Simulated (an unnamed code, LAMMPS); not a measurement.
## How settings change the result for amorphous poly(phenylene vinylene) with methane (capped chains of 2 units) at 250 K (138 atoms)

One fixed geometry of amorphous poly(phenylene vinylene) with methane (capped chains of 2 units) at 250 K (138 atoms) is solved on a ladder of settings. A setting counts as converged where the r.m.s. difference of forces stays under 1 % of the r.m.s. force.

Calculated with the unnamed code; Kohn-Sham DFT, PBE+D3(BJ), PAW (set soft_2), plane waves.

Most raw output is cut from this account.

### 1. The starting structure

The cell holds 138 atoms: 60 C and 78 H. Its edges and angles: a = 11.299 Å, b = 11.299 Å, c = 11.299 Å, α = 90.0°, β = 90.0°, γ = 90.0°. 3 poly(phenylene vinylene) chains of 2 units with methyl end groups, 6 methane placed at random, at 0.92 g/cm³; overlaps pushed apart, then 20 ps at 800 K with MMFF94 bonds, angles, torsions, charges and radii (Halgren, J. Comput. Chem. 17, 490 (1996)) in harmonic and 12-6 forms. Snapshot after 30 ps at 250 K and fixed volume.

Before any run, some limits are plain. The network of contacts between molecules at the start is that of the classical potential that made the cell, and needn't be the one that DFT or experiment would give. The density was typed from a rule of thumb and may lie off the real one at this temperature. Only the Γ point is sampled in the main run, in a cell whose shortest periodic width is 11 Å.

### 2. How the cell was made

A classical potential supplies the starting structure, since it reaches far longer times than DFT.

This step: classical MD, MMFF94 bonds, angles, torsions, charges and radii (Halgren, J. Comput. Chem. 17, 490 (1996)) in harmonic and 12-6 forms; charges of ions scaled by 0.8 (LAMMPS 22 Jul 2025 - Update 4).

in.lmp reads:

```
# amorphous poly(phenylene vinylene) with methane
units real
atom_style full
boundary p p p
bond_style harmonic
angle_style harmonic
dihedral_style opls
improper_style harmonic
special_bonds lj 0 0 0.5 coul 0 0 0.75
read_data data.lmp
neigh_modify delay 0 every 1 check yes one 4000
comm_modify cutoff 12.0
timestep 0.5
thermo_style custom step time temp pe press density
thermo_modify norm yes
# push overlapping molecules apart
pair_style soft 2.6
pair_coeff * * 0.0
variable a equal ramp(1,60)
fix ad all adapt 1 pair soft a * * v_a
velocity all create 800 187532 mom yes dist gaussian
fix lim all nve/limit 0.03
fix lan all langevin 800 800 50 187533 zero yes
thermo 1000
run 3000 post no
unfix ad
pair_style lj/cut/coul/long 9.0
pair_modify mix arithmetic tail yes
pair_coeff 1 1 0.0678 3.3680   # C
pair_coeff 2 2 0.0678 3.5860   # C
pair_coeff 3 3 0.0216 2.5400   # H
kspace_style pppm 1.0e-4
thermo 100
minimize 1e-5 1e-3 300 3000
# [... 15 lines left out ...]
compute msd all msd com yes
thermo 7500
fix md all nvt temp 250 250 100
run 30000 post no
print "== T250: mean square displacement over the hold $(c_msd[4]:%.2f) A^2"
unfix md
uncompute msd
write_dump all custom T250.dump id type xs ys zs modify sort id
```

Command:

```sh
$ lmp -in in.lmp -log none -nocite
```

The input also reads data.lmp (atoms, bonds and types; not printed here).

### 3. Plane-wave single point

This run is the reference for what follows, at a cutoff of 420 eV.

input.yaml reads:

```yaml
crystal:
  lattice:
    - [11.29937, 0.0, 0.0]
    - [0.0, 11.29937, 0.0]
    - [0.0, 0.0, 11.29937]
  atoms:
    - { symbol: C, position: [0.16069, 0.10454, 0.92074] }
    - { symbol: C, position: [0.07439, 0.16173, 0.99962] }
    - { symbol: C, position: [0.03684, 0.27228, 0.97085] }
    - { symbol: C, position: [0.97131, 0.33566, 0.05224] }
    - { symbol: C, position: [0.93388, 0.27748, 0.15698] }
    - { symbol: C, position: [0.96343, 0.1625, 0.18403] }
    - { symbol: C, position: [0.03129, 0.10463, 0.10419] }
    - { symbol: C, position: [0.86685, 0.34819, 0.24294] }
    - { symbol: C, position: [0.78759, 0.31213, 0.32093] }
    - { symbol: C, position: [0.73419, 0.39225, 0.40263] }
    - { symbol: C, position: [0.62257, 0.37769, 0.43518] }
    - { symbol: C, position: [0.56819, 0.44994, 0.5184] }
    - { symbol: C, position: [0.63542, 0.5301, 0.58164] }
    - { symbol: C, position: [0.751, 0.54081, 0.55611] }
    - { symbol: C, position: [0.79957, 0.47478, 0.46635] }
    - { symbol: C, position: [0.57709, 0.59614, 0.67489] }
    - { symbol: C, position: [0.61013, 0.6982, 0.72449] }
    - { symbol: C, position: [0.53125, 0.77266, 0.80171] }
    - { symbol: H, position: [0.15354, 0.13087, 0.82867] }
    - { symbol: H, position: [0.24568, 0.12991, 0.95871] }
    - { symbol: H, position: [0.15272, 0.00838, 0.91862] }
    - { symbol: H, position: [0.07602, 0.31554, 0.89662] }
    - { symbol: H, position: [0.9489, 0.42346, 0.03015] }
    - { symbol: H, position: [0.9419, 0.11813, 0.26684] }
    - { symbol: H, position: [0.05375, 0.01193, 0.12258] }
    - { symbol: H, position: [0.89984, 0.43819, 0.24103] }
    - { symbol: H, position: [0.75725, 0.2212, 0.32002] }
    - { symbol: H, position: [0.56631, 0.31522, 0.38347] }
    - { symbol: H, position: [0.4784, 0.43873, 0.5474] }
    - { symbol: H, position: [0.80977, 0.59944, 0.6111] }
    - { symbol: H, position: [0.89378, 0.48555, 0.44692] }
    - { symbol: H, position: [0.49189, 0.56505, 0.69762] }
    [... 100 atom lines left out ...]
    - { symbol: H, position: [0.31825, 0.51995, 0.86749] }
    - { symbol: C, position: [0.82771, 0.68682, 0.00773] }
    - { symbol: H, position: [0.9197, 0.69779, 0.02504] }
    - { symbol: H, position: [0.79042, 0.63546, 0.08371] }
    - { symbol: H, position: [0.82113, 0.64884, 0.92268] }
    - { symbol: H, position: [0.78783, 0.77625, 0.00702] }
kpoints:
  mp_grid: { grid: [1, 1, 1] }
hamiltonian:
  xc: pbe
  dispersion: d3bj
scf:
  occupations: { method: fixed }
output:
  forces: true
  stress: true
  populations: true
  dos:
    method: { smearing: { sigma: 0.08 } }
    de: 0.1
    projected: { site_lists: { C: [C], H: [H] } }
  eigenvalues: true
  write_density: true
  write_potential: true
  volumetric_format: npy
  elf: true
```

Command:

```sh
$ dft run input.yaml --threads 4 --pin off --max-ram 8192MiB --backend cpu --events-out ev --progress --plain --runs-dir out
```

Run time: 18 s. Hardware: 4 threads of Arm Neoverse V1, shared host; peak memory 1.5 GiB; 69 s of CPU time.

The program notes that the exchange-correlation potential is rough where the density is thin.

The run gave:

| Quantity | Value |
| --- | --- |
| free energy | -16308.3448 eV |
| free energy per atom | -118.1764 eV/atom |
| SCF cycles | 9 |
| pressure | 2.955 GPa |
| r.m.s. force component | 0.842 eV/Å |
| longest force | 4.917 eV/Å |
| Fermi energy | 0.001796 eV |
| gap (highest filled to lowest empty level) | 2.48 eV |
| spilling of the projection | 0.01287 |

The r.m.s. force component of 0.84 eV/Å and the pressure of 3.0 GPa set the scale for the differences below.

### 4. Dispersion off

The dispersion term is taken out, to show its share in the forces. Such a term doesn't depend on the density, so the levels stay.

This step: Kohn-Sham DFT, PBE, PAW (set soft_2), plane waves (unnamed code).

input.yaml, the sections that differ from step 3:

```yaml
hamiltonian:
  xc: pbe
output:
  forces: true
  stress: true
  populations: true
  dos:
    method: { smearing: { sigma: 0.1 } }
    de: 0.1
    projected: { site_lists: { C: [C], H: [H] } }
  eigenvalues: true
# crystal, kpoints, scf: as in step 3
```

Wall time 17 s (4 threads); peak memory 1.5 GiB; 66 s of CPU time.

Forces differ from the reference by 10 meV/Å r.m.s., 1.2 % of their size; the pressure by +0.82 GPa.

### 5. Functional LDA (no dispersion)

LDA has no gradient correction and tends to overbind. Besides, the dispersion term is dropped.

This step: Kohn-Sham DFT, LDA, PAW (set soft_2), plane waves (unnamed code).

Changes to input.yaml since step 4:

```diff
@@ -10,3 +10,3 @@
 hamiltonian:
-  xc: pbe
+  xc: lda
 scf:
```

Run time: 18 s. Hardware: 4 threads; peak memory 1.4 GiB; 68 s of CPU time.

Keys that differ from the reference: hamiltonian.dispersion removed and hamiltonian.xc = "lda".

Forces differ from the reference by 214 meV/Å r.m.s., 25 % of their size; the pressure by -1.4 GPa and the gap by -0.061 eV.

### 6. Support functions high

With localised support functions most steps grow linearly with size, though the diagonalisation grows faster unless the density matrix is cut; this run measures error and cost at this size.

This step: Kohn-Sham DFT, PBE+D3(BJ), PAW (set soft_2), localised support functions (high) (unnamed code).

input.yaml, the sections that differ from step 5:

```yaml
hamiltonian:
  xc: pbe
  dispersion: d3bj
scf:
  occupations: { method: fixed }
  eigensolver: { kind: { support_functions: { accuracy: high } } }
  max_iter: 150
output:
  forces: true
  stress: true
  populations: true
  dos:
    method: { smearing: { sigma: 0.08 } }
    de: 0.1
    projected: { site_lists: { C: [C], H: [H] } }
  eigenvalues: true
# crystal, kpoints: as in step 5
```

Elapsed: 4.6 min, on 4 threads; peak memory 4.9 GiB.

The program notes that the band table was not solved further than the SCF left it and it switched symmetry off.

Keys that differ from the reference: support_functions.accuracy = "high" and scf.max_iter = 150.

Forces differ from the reference by 4.9 meV/Å r.m.s., 0.59 % of their size, within a tolerance of 1 %; the energy by -3.3 meV/atom and the pressure by -0.035 GPa. It took 4.6 min and 16 cycles; the reference's time can't be set against it, since the two runs asked for unlike analyses.

### 7. K-mesh 2×2×2

Large cells are often run on few k-points; this run checks whether the reference had enough.

This step: Kohn-Sham DFT, PBE+D3(BJ), PAW (set soft_2), plane waves (unnamed code).

input.yaml, the sections that differ from step 6:

```yaml
kpoints:
  mp_grid: { grid: [2, 2, 2] }
scf:
  occupations: { method: fixed }
output:
  forces: true
  stress: true
  populations: intrinsic
  dos:
    method: { smearing: { sigma: 0.08 } }
    de: 0.1
    projected: { site_lists: { C: [C], H: [H] } }
  eigenvalues: true
# crystal, hamiltonian: as in step 6
```

Run time: 2.7 min. Hardware: 4 threads; peak memory 5.6 GiB; 11 min of CPU time.

The program notes that it cut back its work space to fit the memory limit.

Forces differ from the reference by 2.6 meV/Å r.m.s., 0.31 % of their size, within a tolerance of 1 %. It took 2.7 min and 9 cycles; the reference's time can't be set against it, since the two runs asked for unlike analyses.

### 8. Support functions medium

This step: Kohn-Sham DFT, PBE+D3(BJ), PAW (set soft_2), localised support functions (medium) (unnamed code).

input.yaml, the sections that differ from step 7:

```yaml
kpoints:
  mp_grid: { grid: [1, 1, 1] }
scf:
  occupations: { method: fixed }
  eigensolver: { kind: { support_functions: { accuracy: medium } } }
  max_iter: 150
output:
  forces: true
  stress: true
  populations: true
  dos:
    method: { smearing: { sigma: 0.08 } }
    de: 0.1
    projected: { site_lists: { C: [C], H: [H] } }
  eigenvalues: true
# crystal, hamiltonian: as in step 7
```

It took 89 s on 4 threads; peak memory 2 GiB; 5.7 min of CPU time.

Keys that differ from the reference: support_functions.accuracy = "medium" and scf.max_iter = 150.

Forces differ from the reference by 5.0 meV/Å r.m.s., 0.59 % of their size, within a tolerance of 1 %; the energy by -3.3 meV/atom and the pressure by -0.033 GPa. It took 89 s and 12 cycles; the reference's time can't be set against it, since the two runs asked for unlike analyses.

### 9. Charge +1 (smearing 0.025 eV, spin polarised)

One electron is taken out with the atoms held, which probes the frontier levels; spin is allowed. Besides, the occupations change to fermi-dirac smearing of 0.025 eV.

This step: Kohn-Sham DFT, PBE+D3(BJ), PAW (set soft_2), plane waves (unnamed code).

input.yaml, the sections that differ from step 8:

```yaml
total_charge: 1
scf:
  occupations: { method: fermi_dirac, width: 0.025 }
  lower_state_search: "off"
output:
  forces: true
  stress: true
  populations: intrinsic
  dos:
    method: { smearing: { sigma: 0.15 } }
    de: 0.1
    projected: { site_lists: { C: [C], H: [H] } }
  eigenvalues: true
  write_density: true
  write_potential: true
  volumetric_format: npy
magnetization:
  spin_polarized: true
# crystal, kpoints, hamiltonian: as in step 8
```

Elapsed: 59 s, on 4 threads; peak memory 2.5 GiB.

The program notes that spin was on with no starting moments.

Keys that differ from the reference: magnetization.spin_polarized = true, scf.lower_state_search = "off", scf.occupations.method = "fermi_dirac", scf.occupations.width = 0.025 and total_charge = 1.

Forces differ from the reference by 113 meV/Å r.m.s., 13 % of their size. It took 59 s and 23 cycles; the reference's time can't be set against it, since the two runs asked for unlike analyses. The charged cell sits on a uniform background, and 4 levels, counted over both spins, are partly filled, with a moment of 0.82 μB; smearing, self-interaction or a start without moments can each leave the charge so.

Numbers from this run:

- free energy: -16308.1945 eV
- free energy per atom: -118.1753 eV/atom
- SCF cycles: 23
- pressure: 3.163 GPa
- r.m.s. force component: 0.8667 eV/Å
- longest force: 5.112 eV/Å
- Fermi energy: -0.3018 eV
- levels partly filled by over 2 per cent: 4
- total moment: 0.8213 μB
- absolute moment: 0.927 μB

Length of the force by element and coordination:

```tsv
element	coordination	atoms	mean length of the force (eV/Å)	spread	least	most
C	all	60	1.80	0.930	0.387	5.11
C	3	48	1.84	1.01	0.387	5.11
C	4	12	1.63	0.503	0.777	2.22
H	all	78	0.800	0.439	0.108	2.08
```

Intrinsic-atomic-orbital charges by element and coordination:

```tsv
element	coordination	atoms	mean charge (e)	spread	least	most
C	all	60	-0.218	0.220	-0.736	0.0576
C	3	48	-0.117	0.0826	-0.193	0.0576
C	4	12	-0.623	0.102	-0.736	-0.510
H	all	78	0.180	0.0101	0.160	0.205
```

States in the cell by windows of 1 eV, zero at the Fermi level; the larger projections on atomic orbitals stand beside the total:

```tsv
from (eV)	to (eV)	total up	total down	C p	H s	C s
-10	-9	5.5	5.7	6.0	1.7	3.3
-9	-8	5.9	6.0	6.4	2.7	2.6
-8	-7	6.0	6.0	8.8	2.1	0.7
-7	-6	9.9	9.8	14.4	3.3	1.6
-6	-5	18.2	18.1	25.8	8.5	1.3
-5	-4	26.1	26.1	36.3	14.7	0.6
-4	-3	22.3	22.2	32.0	11.9	0.3
-3	-2	7.7	7.9	12.7	2.7	0.1
-2	-1	8.3	8.1	15.9	0.4	0.1
-1	0	6.0	5.8	11.3	0.4	0.0
0	1	0.4	1.0	1.4	0.0	0.0
1	2	0.0	0.0	0.0	0.0	0.0
2	3	2.7	2.5	4.9	0.2	0.0
3	4	8.7	8.6	15.6	0.5	0.2
4	5	5.7	5.7	6.6	2.2	0.9
```

Between -18 and -10 eV lie 85 more states.

The levels nearest the highest filled one (over half full), pooled over k-points and spins:

```tsv
level less the highest filled one (eV)	occupation
-0.658	1
-0.141	1
-0.0526	0.99
-0.0328	0.978
-0.0173	0.959
0	0.921
0.104	0.153
2.46	0
2.58	0
2.93	0
2.98	0
2.98	0
```

Spin density in the bc plane at fractional x = 0.148, with atoms of C and H within 0.2 Å of it.

Values in units of 1e-2 e/Å³, 13 rows by 16 columns, each cell a mean:
```
 0.1  0.0  0.0  0.1  0.0  0.0  0.0  0.0  0.0  0.0  0.0  0.0  0.0  0.0  0.0  0.0
 0.1  0.2  0.0  0.0  0.0  0.0  0.0  0.0  0.0  0.0  0.0  0.0  0.0  0.0  0.0  0.0
 0.0  0.0  0.1  0.0  0.0  0.0  0.0  0.0  0.0  0.0  0.0  0.0  0.0  0.0  0.0  0.0
 0.0  0.0  0.0  0.0  0.0  0.0  0.0  0.0  0.0  0.0  0.0  0.0  0.0  0.0  0.0  0.0
 0.0  0.0  0.0  0.0  0.0  0.0  0.0  0.1  0.0  0.0  0.0  0.0  0.0  0.0  0.0  0.0
 0.0  0.0  0.0  0.0  0.0  0.0  0.0  0.0  0.0  0.0  0.0  0.0  0.0  0.0  0.0  0.0
 0.0  0.0  0.0  0.0  0.0  0.0  0.0  0.0  0.0  0.0  0.0  0.0  0.0  0.1  0.1  0.0
 0.0  0.0  0.0  0.0  0.0  0.0  0.0  0.0  0.0  0.1  0.3  0.2  0.0  0.2  0.4  0.0
 0.0  0.0  0.0  0.0  0.0  0.0  0.0  0.0  0.0  0.1  1.1  0.7 -0.1 -0.1  0.0  0.0
 0.0  0.0  0.0  0.0  0.0  0.0  0.0  0.0  0.0 -0.1  0.0  0.1  0.0 -0.1  0.0  0.0
 0.0  0.0  0.0  0.0  0.0  0.0  0.0  0.0  0.1  0.2  0.0  0.0  0.0  0.0  0.0  0.0
 0.0  0.0  0.1  0.1  0.0  0.0  0.0  0.0  0.0  0.0  0.0  0.0  0.0  0.0  0.0  0.0
 0.0  0.0  0.4  0.4  0.1  0.0  0.0  0.0  0.0  0.0  0.0  0.0  0.0  0.0  0.0  0.0
```
Columns run along b (11.3 Å), rows up along c (11.3 Å). Atoms in or near the plane, at fractional coordinates: C at (0.10, 0.92), H at (0.13, 0.83), H at (0.01, 0.92), C at (0.40, 0.53), C at (0.59, 0.64), C at (0.81, 0.71), H at (0.25, 0.42), C at (0.58, 0.25), C at (0.79, 0.31), H at (0.51, 0.91).

Valence density in the bc plane at fractional x = 0.148, with atoms of C and H within 0.2 Å of it. It is the smooth field of the valence electrons, not physical close to the nuclei.

Values in e/Å³, 13 rows by 16 columns, each cell a mean:
```
0.9 1.4 1.2 0.3 0.1 0.1 0.0 0.2 0.5 0.1 0.0 0.0 0.0 0.0 0.0 0.2
0.7 1.3 1.2 0.2 0.1 0.1 0.0 0.2 0.4 0.1 0.0 0.0 0.0 0.0 0.0 0.2
0.1 0.3 0.6 0.1 0.0 0.0 0.0 0.0 0.0 0.0 0.1 0.1 0.3 0.7 0.2 0.0
0.0 0.0 0.0 0.0 0.0 0.0 0.0 0.1 0.2 0.5 0.6 0.7 1.3 1.6 0.4 0.0
0.0 0.0 0.0 0.0 0.0 0.1 0.3 0.8 1.2 1.7 1.5 0.7 0.7 1.1 0.6 0.0
0.0 0.0 0.0 0.1 0.3 0.7 1.5 1.6 0.7 0.6 0.3 0.1 0.1 0.1 0.1 0.0
0.0 0.0 0.0 0.3 1.0 1.3 1.3 0.6 0.1 0.0 0.0 0.0 0.0 0.1 0.1 0.0
0.1 0.0 0.0 0.4 0.9 0.3 0.1 0.1 0.0 0.0 0.1 0.1 0.3 0.5 0.5 0.4
0.1 0.0 0.0 0.0 0.1 0.0 0.0 0.0 0.2 0.4 0.7 0.9 1.5 1.4 0.6 0.5
0.0 0.0 0.0 0.0 0.0 0.0 0.0 0.1 1.0 1.6 1.0 0.6 0.9 0.6 0.1 0.0
0.0 0.0 0.0 0.0 0.0 0.0 0.0 0.1 0.6 0.9 0.4 0.1 0.1 0.0 0.0 0.0
0.0 0.1 0.1 0.0 0.0 0.0 0.0 0.0 0.0 0.1 0.1 0.0 0.0 0.0 0.0 0.0
0.1 0.2 0.4 0.2 0.1 0.0 0.0 0.0 0.0 0.0 0.0 0.0 0.0 0.0 0.0 0.0
```
Columns run along b (11.3 Å), rows up along c (11.3 Å). Atoms in or near the plane, at fractional coordinates: C at (0.10, 0.92), H at (0.13, 0.83), H at (0.01, 0.92), C at (0.40, 0.53), C at (0.59, 0.64), C at (0.81, 0.71), H at (0.25, 0.42), C at (0.58, 0.25), C at (0.79, 0.31), H at (0.51, 0.91).

### 10. Cutoff 250 eV

A lower cutoff means fewer plane waves; the question is what that does to the forces. It goes from 420 to 250 eV.

input.yaml, the sections that differ from step 9:

```yaml
scf:
  occupations: { method: fixed }
output:
  forces: true
  stress: true
  populations: true
  dos:
    method: { smearing: { sigma: 0.08 } }
    de: 0.1
    projected: { site_lists: { C: [C], H: [H] } }
  eigenvalues: true
basis:
  ecutwfc: "250 eV"
# crystal, kpoints, hamiltonian: as in step 9
# total_charge: removed
# magnetization: removed
```

Run time: 10 s. Hardware: 4 threads; peak memory 0.83 GiB.

The program notes that the cutoff lies under the one recommended for these potentials.

Forces differ from the reference by 184 meV/Å r.m.s., 22 % of their size, far over a tolerance of 1 %; the energy by +269 meV/atom, the pressure by +2.5 GPa and the gap by +0.012 eV. The setting is coarser than the default on purpose.

### 11. Functional r2SCAN+D3(BJ) (500 eV)

The meta-GGA r2SCAN uses the kinetic energy density as well as the density and its gradient. Besides, the parameters of the dispersion term change with the functional and the cutoff goes from 420 to 500 eV.

This step: Kohn-Sham DFT, r2SCAN+D3(BJ), PAW (set soft_2), plane waves (unnamed code).

input.yaml, the sections that differ from step 10:

```yaml
hamiltonian:
  xc: r2scan
  dispersion: d3bj
output:
  forces: true
  stress: true
  populations: intrinsic
  dos:
    method: { smearing: { sigma: 0.1 } }
    de: 0.1
    projected: { site_lists: { C: [C], H: [H] } }
  eigenvalues: true
# crystal, kpoints, scf: as in step 10
# basis: removed
```

Wall time 54 s (4 threads); peak memory 3.9 GiB; 3.5 min of CPU time.

Notices of the run: dispersion damping borrowed.

Forces differ from the reference by 113 meV/Å r.m.s., 13 % of their size; the pressure by -1.6 GPa and the gap by +0.18 eV. It took 54 s and 9 cycles; the reference's time can't be set against it, since the two runs asked for unlike analyses.

(Part 1 of 2 ends here.)

[Logs are printed without paths, hosts, clocks, repeated set-up lines and the standing remarks that a program may print on its own settings, such as how far it seeks lower states.]

[Hosts, paths, dates, database ids (printed as entryN), source tags and the programs' standing remarks are cut or masked in the printed files.]

[The MMFF94 radii named for the starting cell were scaled by 0.96; in molecules described by MMFF94, hydrogen bound to N, O or S took a small fixed 12-6 site in their place.]
